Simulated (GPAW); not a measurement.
# How Cu absorbs and reflects light

Aim: the dielectric function of Cu, and the optical constants that follow from it.

Program: GPAW 26.7.0. Level of theory: DFT, LDA, plane-wave PAW (GPAW data sets), scalar-relativistic, RPA, optical limit. Results are calculated unless marked as measured.

**1. The starting structure**

The structure is cubic, space group Fm-3m (No. 225). The conventional cell has a = 3.615 Å, b = 3.615 Å, c = 3.615 Å, α = 90.00°, β = 90.00°, γ = 90.00°. Nearest to Cu lie 12 Cu at 2.56 Å.

Coordinates:

```
Cu
1.0
     0.00000    1.80750    1.80750
     1.80750    0.00000    1.80750
     1.80750    1.80750    0.00000
Cu
1
Direct
  0.00000 0.00000 0.00000
```

**2. Bands for the response**

The response needs many more empty bands than the density does.

This step: DFT, LDA, plane-wave PAW (GPAW data sets), scalar-relativistic, bands at fixed density (GPAW 26.7.0).

Contents of nscf.py:

```python
from ase.dft.bandgap import bandgap
from gpaw import GPAW, FermiDirac

calc = GPAW('gs.gpw').fixed_density(kpts={'size': (16, 16, 16), 'gamma': True}, nbands=24, convergence={'bands': 18},
                                    occupations=FermiDirac(0.05), txt='nscf.txt')
print('gap (eV)', bandgap(calc, output=None)[0])
print('direct gap (eV)', bandgap(calc, direct=True, output=None)[0])
print('top band over the Fermi level (eV)', min(calc.get_eigenvalues(kpt=k)[17] for k in range(len(calc.get_ibz_k_points()))) - calc.get_fermi_level())
calc.write('full.gpw', mode='all')
```

Started as:

```sh
$ OMP_NUM_THREADS=1 python nscf.py
```

Numbers of over 12 decimals in the logs are rounded to 6 here.

Output:

```text
Diagonalizing LCAO Hamiltonian
Converting LCAO to pw mode
convergence criteria:
- Maximum integral of absolute [eigenst]ate change: 4e-08 eV^2 / valence electron
maximum number of iterations: 150

SCF iterations
|iter     |      energy | eigst |  dens |
|iter:   1||             | +3.00 |       |
|iter:   2||             | +0.99 |       |
|iter:   3||             | -1.34 |       |
|iter:   4||             | -3.33 |       |
|iter:   5||             | -5.33 |       |
|iter:   6||             | -6.73 |       |
|iter:   7||             | -7.70c|       |
SCF steps: 7
  __  _  _
 | _ |_)|_||  |
 |__||  | ||/\| - 26.7.0

Versions:
  Python: 3.12.14
  ASE:    3.29.0
  Numpy:  2.5.5
  Scipy:  1.18.1
  Libxc:  7.0.0

Input parameters:
  mode=PW(ecut=500.0),
  convergence={'bands': 18},
  gpts=array([14, 14, 14]),
  kpts=MonkhorstPack(size=(16, 16, 16), gamma=True),
  maxiter=150,
  nbands=24,
  occupations=Occupations(name='fermi-dirac', width=0.05, fixmagmom=False),
  parallel={},
  xc=XC(name='LDA')

--- standard output ---
gap (eV) 0.0
direct gap (eV) 0.0
top band over the Fermi level (eV) 38.471906
```

Run time: 14 s. Hardware: 1 thread of Arm Neoverse V2, shared host; peak memory 0.15 GiB.

**3. Dielectric function, RPA**

Local fields let the induced charge screen the field inside the cell, which as a rule lowers ε, most along directions where the density is uneven.

This step: DFT, LDA, plane-wave PAW (GPAW data sets), scalar-relativistic, RPA, optical limit (GPAW 26.7.0).

Contents of df.py:

```python
from gpaw.response.df import DielectricFunction

df = DielectricFunction('full.gpw', frequencies={'type': 'nonlinear', 'domega0': 0.03, 'omega2': 8},
                        ecut=50,
                        eta=0.15,
                        nbands=18,
                        rate=0.05,
                        txt='df.txt')
for direction in ['x']:
    df.get_dielectric_function(xc='RPA', direction=direction, filename=f'df_{direction}.csv')
```

Started as:

```sh
$ OMP_NUM_THREADS=1 python df.py
```

Output:

```text
Using integrator: PointIntegrator
NonLinearFrequencyDescriptor(from 0.000 to 69.634 eV, 505 points)
Nonperiodic BCs:  [False False False]
Using integrator: PointIntegrator
NonLinearFrequencyDescriptor(from 0.000 to 69.634 eV, 505 points)
Nonperiodic BCs:  [False False False]
Using integrator: PointIntegrator

Calculating chi0 body with:
    Ground state adapter containing:
    Number of spins: 1
    Number of kpoints: 4096
    Number of irreducible kpoints: 145
    Number of completely occupied states: 5
    Number of partially occupied states: 6

    Linear response parametrization:
    q_c: [0.0, 0.0, 0.0]
    Number of frequency points: 505
    Planewave cutoff: 50.0
    Number of bands: 18
    Number of planewaves: 15
    Broadening (eta): 0.15

Integrating chi0 body.

Symmetries of q_c:
    Direct symmetries (Uq -> q): 48
    Indirect symmetries (TUq -> q): 0
In total 48 allowed symmetries.

145 groups of equivalent kpoints. 96.4599609375% reduction.

Integral kind: spectral function

Calculating chi0 optical extensions with:
    Ground state adapter containing:
    Number of spins: 1
    Number of kpoints: 4096
    Number of irreducible kpoints: 145
    Number of completely occupied states: 5
    Number of partially occupied states: 6

    Linear response parametrization:
    Number of frequency points: 505
    Planewave cutoff: 50.0
    Number of bands: 18
    Number of planewaves: 15
    Broadening (eta): 0.15
Integrating chi0 head and wings.

Symmetries of q_c:
    Direct symmetries (Uq -> q): 48
    Indirect symmetries (TUq -> q): 0
In total 48 allowed symmetries.

145 groups of equivalent kpoints. 96.4599609375% reduction.

Integral kind: spectral function wings

Calculating drude chi0 with:
    Number of frequency points:505
    Plasma frequency decay rate: 0.05 eV

    Ground state adapter containing:
    Number of spins: 1
    Number of kpoints: 4096
    Number of irreducible kpoints: 145
    Number of completely occupied states: 5
    Number of partially occupied states: 6

Symmetries of q_c:
    Direct symmetries (Uq -> q): 48
    Indirect symmetries (TUq -> q): 0
In total 48 allowed symmetries.

145 groups of equivalent kpoints. 96.4599609375% reduction.

Integral kind: intraband
Plasma frequency:
[[7.59+0.j 0.  -0.j 0.  +0.j]
 [0.  +0.j 7.59+0.j 0.  -0.j]
 [0.  +0.j 0.  -0.j 7.59+0.j]]
```

Wall time 3.9 s (1 thread); peak memory 0.18 GiB.

Some rows of df_x.csv (energy; Re and Im without local fields; Re and Im with them):

```text
0.000000, 23046.750421, 0.000000, 23046.739558, 0.000000
0.429336, -292.669755, 70.935793, -292.681078, 70.935446
0.878195, -66.138214, 8.684829, -66.151359, 8.683812
1.347938, -22.555281, 3.045150, -22.574046, 3.041369
1.840057, -6.553576, 5.815275, -6.571201, 5.782314
2.356191, -3.659058, 5.193165, -3.655859, 5.173133
2.898142, -1.731420, 6.447281, -1.706942, 6.441826
3.467895, -1.375007, 5.283460, -1.366083, 5.304654
4.067647, 0.119185, 4.091221, 0.094677, 4.092110
4.699832, 0.046809, 5.845519, 0.037818, 5.841567
5.367152, -2.388815, 5.012172, -2.371791, 5.012976
6.072622, -0.721545, 3.883194, -0.702117, 3.894167
6.819608, -0.800636, 2.501423, -0.784721, 2.504337
7.611886, -0.604629, 2.767990, -0.584841, 2.810933
8.453705, -0.281741, 2.076171, -0.281774, 2.101613
9.349861, -0.194422, 1.691719, -0.224279, 1.723624
10.305790, -0.079026, 1.722509, -0.106792, 1.736319
11.327680, 0.298040, 1.319295, 0.263432, 1.308485
12.422601, 0.205797, 1.660387, 0.195116, 1.660695
13.598673, 0.387724, 1.397335, 0.365095, 1.373237
```

The Im ε, E ∥ x has structure finer than the step of the table below, so its rows give means over 0.5 eV, whole bins alone (the curve runs from 0.305 to 14.0 eV). Peaks (eV: height): 2.06: 6.87, 2.82: 6.51, 4.98: 6.62, 6.33: 4.26.

Sum at mesh points, not converged in k. Table of Im ε, E ∥ x by photon energy; means over each step:

```tsv
photon energy (eV)	Im ε, E ∥ x
1.0	6.84
1.5	3.27
2.0	6.26
2.5	5.85
3.0	6.24
3.5	5.53
4.0	4.73
4.5	5.83
5.0	6.14
5.5	4.25
6.0	3.68
6.5	3.48
7.0	2.70
7.5	2.62
8.0	2.50
8.5	2.21
9.0	1.95
9.5	1.65
10.0	1.79
10.5	1.59
11.0	1.38
11.5	1.33
12.0	1.50
12.5	1.57
13.0	1.34
13.5	1.33
```

Values under 1 per cm are given as 1; sum at mesh points, not converged in k. Table of absorption coefficient, E ∥ x by photon energy:

```tsv
photon energy (eV)	absorption coefficient, E ∥ x (1/cm)
0.492	7.5e5
1.010	7.1e5
1.486	6.1e5
1.985	5.5e5
2.508	5.3e5
3.018	6.2e5
3.510	6.4e5
3.980	6.4e5
4.516	7.8e5
4.981	9.6e5
5.515	1.0e6
6.021	9.2e5
6.494	1.1e6
6.985	9.2e5
7.496	9.3e5
8.026	9.9e5
8.516	9.5e5
9.023	1.0e6
9.483	9.2e5
10.026	9.8e5
10.519	9.7e5
11.029	9.2e5
11.479	8.6e5
12.023	9.2e5
12.504	1.1e6
13.000	9.9e5
13.512	9.7e5
```

The loss function −Im 1/ε at q → 0, E ∥ x has structure finer than the step of the table below, so its rows give means over 0.5 eV, whole bins alone (the curve runs from 0.305 to 14.0 eV). Peaks (eV: height): 4.07: 0.244, 9.68: 0.628, 11.18: 0.782, 13.00: 0.743.

Sum at mesh points, not converged in k. The loss function −Im 1/ε at q → 0, E ∥ x by energy loss; means over each step:

energy loss (eV), loss function −Im 1/ε at q → 0, E ∥ x and a bar:
```
      1.0      0.003 
      1.5      0.017 #
      2.0      0.083 ###
      2.5      0.138 ######
      3.0      0.151 ######
      3.5      0.175 #######
      4.0      0.208 ########
      4.5      0.170 #######
      5.0      0.159 ######
      5.5      0.202 ########
      6.0      0.265 ###########
      6.5      0.253 ##########
      7.0      0.347 ##############
      7.5      0.371 ###############
      8.0      0.387 ################
      8.5      0.440 ##################
      9.0      0.488 ####################
      9.5      0.600 #########################
     10.0      0.558 #######################
     10.5      0.628 ##########################
     11.0      0.722 ##############################
     11.5      0.711 #############################
     12.0      0.620 #########################
     12.5      0.628 ##########################
     13.0      0.730 ##############################
     13.5      0.711 #############################
```

The Im ε, E ∥ x has structure finer than the step of the table below, so its rows give means over 0.5 eV, whole bins alone (the curve runs from 0.305 to 14.0 eV). Peaks (eV: height): without local fields 2.06: 6.90, 2.82: 6.52, 4.98: 6.63, 6.33: 4.25; with local fields 2.06: 6.87, 2.82: 6.51, 4.98: 6.62, 6.33: 4.26.

Sum at mesh points, not converged in k. Im ε, E ∥ x against photon energy; means over each step:

```tsv
photon energy (eV)	without local fields	with local fields
1.0	6.84	6.84
1.5	3.28	3.27
2.0	6.29	6.26
2.5	5.87	5.85
3.0	6.24	6.24
3.5	5.52	5.53
4.0	4.72	4.73
4.5	5.84	5.83
5.0	6.15	6.14
5.5	4.25	4.25
6.0	3.69	3.68
6.5	3.47	3.48
7.0	2.69	2.70
7.5	2.59	2.62
8.0	2.47	2.50
8.5	2.19	2.21
9.0	1.91	1.95
9.5	1.63	1.65
10.0	1.78	1.79
10.5	1.58	1.59
11.0	1.38	1.38
11.5	1.34	1.33
12.0	1.52	1.50
12.5	1.57	1.57
13.0	1.34	1.34
13.5	1.35	1.33
```

The reflectivity at normal incidence, E ∥ x has structure finer than the step of the table below, so its rows give means over 0.25 eV, whole bins alone (the curve runs from 0.305 to 14.0 eV). Peaks (eV: height): 5.416: 44.5, 6.494: 39.7, 7.153: 31.6, 7.670: 29.4, 8.208: 29.4, 8.959: 29.5, 10.377: 21.0.

Sum at mesh points, not converged in k. Table of reflectivity at normal incidence, E ∥ x by photon energy; means over each step:

photon energy (eV), reflectivity at normal incidence, E ∥ x (%) and a bar from the least value:
```
     0.50       97.3 ##############################
     0.75       97.1 ##############################
     1.00       96.6 ##############################
     1.25       95.5 #############################
     1.50       91.3 ############################
     1.75       73.6 ######################
     2.00       60.0 #################
     2.25       56.4 ################
     2.50       44.9 ############
     2.75       41.8 ##########
     3.00       41.2 ##########
     3.25       39.3 ##########
     3.50       37.3 #########
     3.75       35.4 ########
     4.00       31.5 #######
     4.25       27.5 #####
     4.50       32.7 #######
     4.75       33.2 #######
     5.00       37.4 #########
     5.25       41.7 ##########
     5.50       42.5 ###########
     5.75       34.3 ########
     6.00       30.5 #######
     6.25       32.7 #######
     6.50       38.7 #########
     6.75       33.9 ########
     7.00       28.9 ######
     7.25       28.8 ######
     7.50       26.2 #####
     7.75       27.6 ######
     8.00       26.0 #####
     8.25       28.3 ######
     8.50       24.1 ####
     8.75       26.1 #####
     9.00       28.4 ######
     9.25       23.1 ####
     9.50       21.1 ###
     9.75       17.7 ##
    10.00       18.9 ##
    10.25       20.4 ###
    10.50       20.1 ###
    10.75       18.3 ##
    11.00       17.3 ##
    11.25       14.4 #
    11.50       12.8 
    11.75       11.9 
    12.00       12.6 
    12.25       13.8 #
    12.50       16.0 #
    12.75       15.7 #
    13.00       14.2 #
    13.25       13.2 
    13.50       12.4 
    13.75       13.4 #
```

From ε follow the optical constants at some laser and lamp lines:

```tsv
wavelength (nm)	n	k	R (%)	1/α
1064	0.35	5.825	96.1	15 nm
800	0.40	3.750	90.1	17 nm
633	1.23	2.720	60.3	19 nm
450	1.58	2.038	41.5	18 nm
365	1.49	1.934	40.1	15 nm
308	1.38	1.491	30.0	16 nm
248	1.71	1.919	38.0	10 nm
```

In reflection the computed colour is yellow: x = 0.343, y = 0.358, luminous reflectivity 55 %.

**4. Outcome**

**Reading.** At this level (LDA, RPA) Cu is a metal. The mesh is too coarse to trust the carriers' weight, the reflectivity or the colour to better than tens of per cent. In reflection the computed colour is yellow: x = 0.343, y = 0.358, luminous reflectivity 55 %. The carriers' damping of 0.05 eV is typed, not computed; it shapes the response at the lowest energies. In this version of GPAW the matrix elements of the optical limit are incomplete, which can lower ε − 1 by up to a tenth where first-row anions or d states rule, and shift it by more in d metals. GPAW's carrier term has the form −ωp²/(ω + i·rate)², which damps like twice the rate and fails at low energy, so the curves leave the lowest energies out. The sum runs over mesh points 0.19 Å⁻¹ apart with no interpolation, so peaks are partly noise of the mesh, and the Drude plasma energy, a sum over the Fermi surface, isn't converged.

[Machine, clock and banner lines and Python warnings are left out of the logs.]

[Logs are printed without paths, hosts, clocks, repeated set-up lines and the standing remarks that a program may print on its own settings, such as how far it seeks lower states.]

[Hosts, paths, dates, database ids (printed as entryN), source tags and the programs' standing remarks are cut or masked in the printed files.]
